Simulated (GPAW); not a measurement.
An input for GPAW 26.7.0 (Cs2AgBiBr6 (Fm-3m)):

```python
import json
import numpy as np
from gpaw.mpi import world
from gpaw import GPAW
from gpaw.spinorbit import soc_eigenstates

path = [[0.000000, 0.000000, 0.000000],
    [0.062500, 0.000000, 0.062500],
    [0.125000, 0.000000, 0.125000],
    [0.187500, 0.000000, 0.187500],
    [0.250000, 0.000000, 0.250000],
    [0.312500, 0.000000, 0.312500],
    [0.375000, 0.000000, 0.375000],
    [0.437500, 0.000000, 0.437500],
    [0.500000, 0.000000, 0.500000],
    [0.515625, 0.031250, 0.515625],
    [0.531250, 0.062500, 0.531250],
    [0.546875, 0.093750, 0.546875],
    [0.562500, 0.125000, 0.562500],
    [0.578125, 0.156250, 0.578125],
    [0.593750, 0.187500, 0.593750],
    [0.609375, 0.218750, 0.609375],
    [0.625000, 0.250000, 0.625000],
    [0.375000, 0.375000, 0.750000],
    [0.328125, 0.328125, 0.656250],
    [0.281250, 0.281250, 0.562500],
    [0.234375, 0.234375, 0.468750],
    [0.187500, 0.187500, 0.375000],
    [0.140625, 0.140625, 0.281250],
    [0.093750, 0.093750, 0.187500],
    [0.046875, 0.046875, 0.093750],
    [0.000000, 0.000000, 0.000000],
    [0.062500, 0.062500, 0.062500],
    [0.125000, 0.125000, 0.125000],
    [0.187500, 0.187500, 0.187500],
    [0.250000, 0.250000, 0.250000],
    [0.312500, 0.312500, 0.312500],
    [0.375000, 0.375000, 0.375000],
    [0.437500, 0.437500, 0.437500],
    [0.500000, 0.500000, 0.500000],
    [0.500000, 0.468750, 0.531250],
    [0.500000, 0.437500, 0.562500],
    [0.500000, 0.406250, 0.593750],
    [0.500000, 0.375000, 0.625000],
    [0.500000, 0.343750, 0.656250],
    [0.500000, 0.312500, 0.687500],
    [0.500000, 0.281250, 0.718750],
    [0.500000, 0.250000, 0.750000],
    [0.500000, 0.218750, 0.718750],
    [0.500000, 0.187500, 0.687500],
    [0.500000, 0.156250, 0.656250],
    [0.500000, 0.125000, 0.625000],
    [0.500000, 0.093750, 0.593750],
    [0.500000, 0.062500, 0.562500],
    [0.500000, 0.031250, 0.531250],
    [0.500000, 0.000000, 0.500000]]
calc = GPAW('gs.gpw').fixed_density(kpts=path,
    symmetry='off',
    nbands=56,
    convergence={'bands': 52},
    txt='bands.txt')
res = {}
kpts = calc.get_ibz_k_points()
res['kpts'] = kpts
res['eigenvalues'] = [calc.get_eigenvalues(kpt=k) for k in range(len(kpts))]
res['n_electrons'] = calc.get_number_of_electrons()
res['soc'] = soc_eigenstates(calc).eigenvalues()

if world.rank == 0:
    with open('result.json', 'w') as f:
        json.dump(res, f, default=lambda x: x.tolist())
```

```sh
mpirun -n 4 gpaw python run.py
```

Q: How long will it take on 4 MPI ranks of Intel Xeon Platinum 8375C at 2.90GHz (Ice Lake), shared host, and how much memory?

It took 3.8 min; on shared hardware allow 1.9 min to 7.6 min. Peak host memory was 1.8 GiB.

[Paths, hosts, dates, memory and timing lines, banners, echoed tables and standing remarks are left out of the program output.]

[Logs are printed without paths, hosts, clocks, repeated set-up lines and the standing remarks that a program may print on its own settings, such as how far it seeks lower states.]

[Runs of the session that timed out or met a known fault of the program may be left out.]

[Hosts, paths, dates, database ids (printed as entryN), source tags and the programs' standing remarks are cut or masked in the printed files.]
